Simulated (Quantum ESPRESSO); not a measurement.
# Magnetic state of InNi2SbO6 from several starts, part 3 of 3

A self-consistent run ends on one state, which hangs on the start. Several orders of InNi2SbO6 are started in Quantum ESPRESSO and their energies compared.

Quantum ESPRESSO 7.5; PBEsol; plane waves with GBRV 1.5 PBEsol potentials, no spin-orbit coupling.

So far, absolute magnetization (μB): step 2 (run 1, typed as ferro ++) 4.12; step 3 (run 2, typed as antiferro +−) 3.43; step 5 (the lowest state again, with its states saved) 3.43.

## Step 6: Löwdin moments

Level of this step: PBEsol; plane waves with GBRV 1.5 PBEsol potentials, no spin-orbit coupling, projections on orthogonalised atomic orbitals (Quantum ESPRESSO).

projwfc.x projects the saved states on orthogonalised atomic orbitals of the pseudopotential files.

Output:

```text
[banner, memory and clock lines left out]
Program PROJWFC v.7.5 starts

     [... lines left out ...]
     IMPORTANT: XC functional enforced from input :
     Exchange-correlation= PBESOL
                           (   1   4  10   8   0   0   0)
     Any further DFT definition will be discarded
     Please, verify this is what you really want

     G-vector sticks info

     Check: negative core charge=   -0.000007

     Gaussian broadening (read from input): ngauss,degauss=   0    0.010000

     Calling projwave ....

  Problem Sizes
  natomwfc =           68
  nbnd     =           68
  nkstot   =           80
  npwx     =         3327
  nkb      =          150

     Atomic states used for projection
     (read from pseudopotential files):

     state #   1: atom   1 (In ), wfc  1 (l=2 m= 1)
     state #   2: atom   1 (In ), wfc  1 (l=2 m= 2)
     state #   3: atom   1 (In ), wfc  1 (l=2 m= 3)
     state #   4: atom   1 (In ), wfc  1 (l=2 m= 4)
     state #   5: atom   1 (In ), wfc  1 (l=2 m= 5)
     state #   6: atom   1 (In ), wfc  2 (l=0 m= 1)
     state #   7: atom   1 (In ), wfc  3 (l=1 m= 1)
     state #   8: atom   1 (In ), wfc  3 (l=1 m= 2)
     state #   9: atom   1 (In ), wfc  3 (l=1 m= 3)
     state #  10: atom   2 (Ni1), wfc  1 (l=0 m= 1)
     state #  11: atom   2 (Ni1), wfc  2 (l=1 m= 1)
     state #  12: atom   2 (Ni1), wfc  2 (l=1 m= 2)
     state #  13: atom   2 (Ni1), wfc  2 (l=1 m= 3)
     state #  14: atom   2 (Ni1), wfc  3 (l=2 m= 1)
     state #  15: atom   2 (Ni1), wfc  3 (l=2 m= 2)
     state #  16: atom   2 (Ni1), wfc  3 (l=2 m= 3)
     state #  17: atom   2 (Ni1), wfc  3 (l=2 m= 4)
     state #  18: atom   2 (Ni1), wfc  3 (l=2 m= 5)
     state #  19: atom   2 (Ni1), wfc  4 (l=0 m= 1)
     state #  20: atom   2 (Ni1), wfc  5 (l=1 m= 1)
     state #  21: atom   2 (Ni1), wfc  5 (l=1 m= 2)
     state #  22: atom   2 (Ni1), wfc  5 (l=1 m= 3)
     state #  23: atom   3 (Ni2), wfc  1 (l=0 m= 1)
     state #  24: atom   3 (Ni2), wfc  2 (l=1 m= 1)
     state #  25: atom   3 (Ni2), wfc  2 (l=1 m= 2)
     state #  26: atom   3 (Ni2), wfc  2 (l=1 m= 3)
     state #  27: atom   3 (Ni2), wfc  3 (l=2 m= 1)
     state #  28: atom   3 (Ni2), wfc  3 (l=2 m= 2)
     state #  29: atom   3 (Ni2), wfc  3 (l=2 m= 3)
     state #  30: atom   3 (Ni2), wfc  3 (l=2 m= 4)
     state #  31: atom   3 (Ni2), wfc  3 (l=2 m= 5)
     state #  32: atom   3 (Ni2), wfc  4 (l=0 m= 1)
     state #  33: atom   3 (Ni2), wfc  5 (l=1 m= 1)
     state #  34: atom   3 (Ni2), wfc  5 (l=1 m= 2)
     state #  35: atom   3 (Ni2), wfc  5 (l=1 m= 3)
     state #  36: atom   4 (Sb ), wfc  1 (l=2 m= 1)
     state #  37: atom   4 (Sb ), wfc  1 (l=2 m= 2)
     state #  38: atom   4 (Sb ), wfc  1 (l=2 m= 3)
     state #  39: atom   4 (Sb ), wfc  1 (l=2 m= 4)
     state #  40: atom   4 (Sb ), wfc  1 (l=2 m= 5)
     state #  41: atom   4 (Sb ), wfc  2 (l=0 m= 1)
     state #  42: atom   4 (Sb ), wfc  3 (l=1 m= 1)
     state #  43: atom   4 (Sb ), wfc  3 (l=1 m= 2)
     state #  44: atom   4 (Sb ), wfc  3 (l=1 m= 3)
     state #  45: atom   5 (O  ), wfc  1 (l=0 m= 1)
     state #  46: atom   5 (O  ), wfc  2 (l=1 m= 1)
     state #  47: atom   5 (O  ), wfc  2 (l=1 m= 2)
     state #  48: atom   5 (O  ), wfc  2 (l=1 m= 3)
     state #  49: atom   6 (O  ), wfc  1 (l=0 m= 1)
     state #  50: atom   6 (O  ), wfc  2 (l=1 m= 1)
     state #  51: atom   6 (O  ), wfc  2 (l=1 m= 2)
     state #  52: atom   6 (O  ), wfc  2 (l=1 m= 3)
     state #  53: atom   7 (O  ), wfc  1 (l=0 m= 1)
     state #  54: atom   7 (O  ), wfc  2 (l=1 m= 1)
     state #  55: atom   7 (O  ), wfc  2 (l=1 m= 2)
     state #  56: atom   7 (O  ), wfc  2 (l=1 m= 3)
     state #  57: atom   8 (O  ), wfc  1 (l=0 m= 1)
     state #  58: atom   8 (O  ), wfc  2 (l=1 m= 1)
     state #  59: atom   8 (O  ), wfc  2 (l=1 m= 2)
     state #  60: atom   8 (O  ), wfc  2 (l=1 m= 3)
     state #  61: atom   9 (O  ), wfc  1 (l=0 m= 1)
     state #  62: atom   9 (O  ), wfc  2 (l=1 m= 1)
     state #  63: atom   9 (O  ), wfc  2 (l=1 m= 2)
[...]
polarization =  -1.4412, s = -0.0003, p =  0.0091, d = -1.4500,
     Atom #   4: total charge =  12.8581, s =  1.0977, p =  1.7637, d =  9.9968,
                 spin up      =   6.4289, s =  0.5480,
                 spin up      =   6.4289, p =  0.8826, pz=  0.2974, px=  0.2926, py=  0.2926,
                 spin up      =   6.4289, d =  4.9984, dz2=  0.9997, dxz=  0.9997, dyz=  0.9997, dx2-y2=  0.9997, dxy=  0.9997,
                 spin down    =   6.4291, s =  0.5497,
                 spin down    =   6.4291, p =  0.8810, pz=  0.2915, px=  0.2948, py=  0.2948,
                 spin down    =   6.4291, d =  4.9984, dz2=  0.9997, dxz=  0.9997, dyz=  0.9997, dx2-y2=  0.9997, dxy=  0.9997,
                 polarization =  -0.0002, s = -0.0017, p =  0.0016, d = -0.0001,
     Atom #   5: total charge =   6.5696, s =  1.7291, p =  4.8405, d =  0.0000,
                 spin up      =   3.2897, s =  0.8643,
                 spin up      =   3.2897, p =  2.4254, pz=  0.8435, px=  0.8005, py=  0.7814,
                 spin up      =   3.2897, d =  0.0000, dz2=  0.0000, dxz=  0.0000, dyz=  0.0000, dx2-y2=  0.0000, dxy=  0.0000,
                 spin down    =   3.2799, s =  0.8649,
                 spin down    =   3.2799, p =  2.4151, pz=  0.8162, px=  0.8369, py=  0.7620,
                 spin down    =   3.2799, d =  0.0000, dz2=  0.0000, dxz=  0.0000, dyz=  0.0000, dx2-y2=  0.0000, dxy=  0.0000,
                 polarization =   0.0098, s = -0.0006, p =  0.0104, d =  0.0000,
     Atom #   6: total charge =   6.5696, s =  1.7291, p =  4.8405, d =  0.0000,
                 spin up      =   3.2897, s =  0.8643,
                 spin up      =   3.2897, p =  2.4254, pz=  0.8435, px=  0.7769, py=  0.8050,
                 spin up      =   3.2897, d =  0.0000, dz2=  0.0000, dxz=  0.0000, dyz=  0.0000, dx2-y2=  0.0000, dxy=  0.0000,
                 spin down    =   3.2799, s =  0.8649,
                 spin down    =   3.2799, p =  2.4151, pz=  0.8162, px=  0.7712, py=  0.8277,
                 spin down    =   3.2799, d =  0.0000, dz2=  0.0000, dxz=  0.0000, dyz=  0.0000, dx2-y2=  0.0000, dxy=  0.0000,
                 polarization =   0.0098, s = -0.0006, p =  0.0104, d =  0.0000,
     Atom #   7: total charge =   6.5696, s =  1.7291, p =  4.8405, d =  0.0000,
                 spin up      =   3.2897, s =  0.8643,
                 spin up      =   3.2897, p =  2.4254, pz=  0.8435, px=  0.7954, py=  0.7865,
                 spin up      =   3.2897, d =  0.0000, dz2=  0.0000, dxz=  0.0000, dyz=  0.0000, dx2-y2=  0.0000, dxy=  0.0000,
                 spin down    =   3.2799, s =  0.8649,
                 spin down    =   3.2799, p =  2.4151, pz=  0.8162, px=  0.7902, py=  0.8087,
                 spin down    =   3.2799, d =  0.0000, dz2=  0.0000, dxz=  0.0000, dyz=  0.0000, dx2-y2=  0.0000, dxy=  0.0000,
                 polarization =   0.0098, s = -0.0006, p =  0.0104, d =  0.0000,
     Atom #   8: total charge =   6.5534, s =  1.7192, p =  4.8343, d =  0.0000,
                 spin up      =   3.2742, s =  0.8605,
                 spin up      =   3.2742, p =  2.4137, pz=  0.7822, px=  0.7848, py=  0.8467,
                 spin up      =   3.2742, d =  0.0000, dz2=  0.0000, dxz=  0.0000, dyz=  0.0000, dx2-y2=  0.0000, dxy=  0.0000,
                 spin down    =   3.2792, s =  0.8587,
                 spin down    =   3.2792, p =  2.4206, pz=  0.8157, px=  0.7864, py=  0.8185,
                 spin down    =   3.2792, d =  0.0000, dz2=  0.0000, dxz=  0.0000, dyz=  0.0000, dx2-y2=  0.0000, dxy=  0.0000,
                 polarization =  -0.0050, s =  0.0018, p = -0.0068, d =  0.0000,
     Atom #   9: total charge =   6.5534, s =  1.7192, p =  4.8343, d =  0.0000,
                 spin up      =   3.2742, s =  0.8605,
                 spin up      =   3.2742, p =  2.4137, pz=  0.7822, px=  0.8290, py=  0.8025,
                 spin up      =   3.2742, d =  0.0000, dz2=  0.0000, dxz=  0.0000, dyz=  0.0000, dx2-y2=  0.0000, dxy=  0.0000,
                 spin down    =   3.2792, s =  0.8587,
                 spin down    =   3.2792, p =  2.4206, pz=  0.8157, px=  0.8271, py=  0.7778,
                 spin down    =   3.2792, d =  0.0000, dz2=  0.0000, dxz=  0.0000, dyz=  0.0000, dx2-y2=  0.0000, dxy=  0.0000,
                 polarization =  -0.0050, s =  0.0018, p = -0.0068, d =  0.0000,
     Atom #  10: total charge =   6.5534, s =  1.7192, p =  4.8343, d =  0.0000,
                 spin up      =   3.2742, s =  0.8605,
                 spin up      =   3.2742, p =  2.4137, pz=  0.7822, px=  0.8334, py=  0.7981,
                 spin up      =   3.2742, d =  0.0000, dz2=  0.0000, dxz=  0.0000, dyz=  0.0000, dx2-y2=  0.0000, dxy=  0.0000,
                 spin down    =   3.2792, s =  0.8587,
                 spin down    =   3.2792,
```

Elapsed: 4 s, on 4 MPI ranks of Arm Neoverse V2, shared host; peak memory 0.35 GiB; 17 s of CPU time.

| atom | moment in the sphere (μB) | Löwdin moment (μB) | Löwdin charge (e) |
| --- | --- | --- | --- |
| In1 | 0.002 | 0.003 | 11.809 |
| Ni2 | 1.424 | 1.425 | 17.824 |
| Ni3 | -1.437 | -1.441 | 17.803 |
| Sb4 | -0.001 | 0.000 | 12.858 |
| O5 | 0.009 | 0.010 | 6.570 |
| O6 | 0.009 | 0.010 | 6.570 |
| O7 | 0.009 | 0.010 | 6.570 |
| O8 | -0.005 | -0.005 | 6.553 |
| O9 | -0.005 | -0.005 | 6.553 |
| O10 | -0.005 | -0.005 | 6.553 |

## Step 7: Results

| Property | Result |
| --- | --- |
| lowest state found | antiferromagnetic (from antiferro +-) |
| largest site moment | 1.44 μB |
| next state with moments | ferromagnetic, 63.4 meV a seeded atom higher |

The largest moment reads 1.44 μB in the sphere and 1.44 μB by Löwdin projection; a site moment hangs on how space is shared out. Only these 2 starts were compared; other wavevectors, canted and longer-period orders were not. A computed site moment is spin alone and hangs on the region that is counted: the program's spheres do not touch and miss the tail of the moment. Measured moments hold any orbital part as well, and belong to the order of the sample, which need not be the order of this run. No Hubbard term acts here. In such compounds local and semilocal functionals without one often delocalise the d electrons, and can shrink or lose moments and miss the size, sign and order of the couplings.

Computed beside measured:

```
        quantity  measured   in the sphere          Löwdin
moment (Ni) (μB)      1.89  1.44 (-24.0 %)  1.44 (-23.7 %)
```

Measured values from arxiv:1304.0474 (2013).

Verdict: For the moment, of the levels listed nearest comes Löwdin (-23.7 %) and farthest in the sphere (-24.0 %). No cell relaxation is part of this session.

[Logs and program files are shortened in this print: banners, set-up blocks, solver, clock and traceback lines can be left out without a mark of their own.]

[Logs are printed without paths, hosts, clocks, repeated set-up lines and the standing remarks that a program may print on its own settings, such as how far it seeks lower states.]

[Hosts, paths, dates, database ids (printed as entryN), source tags and the programs' standing remarks are cut or masked in the printed files.]

[Where a cell is said to come from a database of computed structures, the database is the Materials Project.]
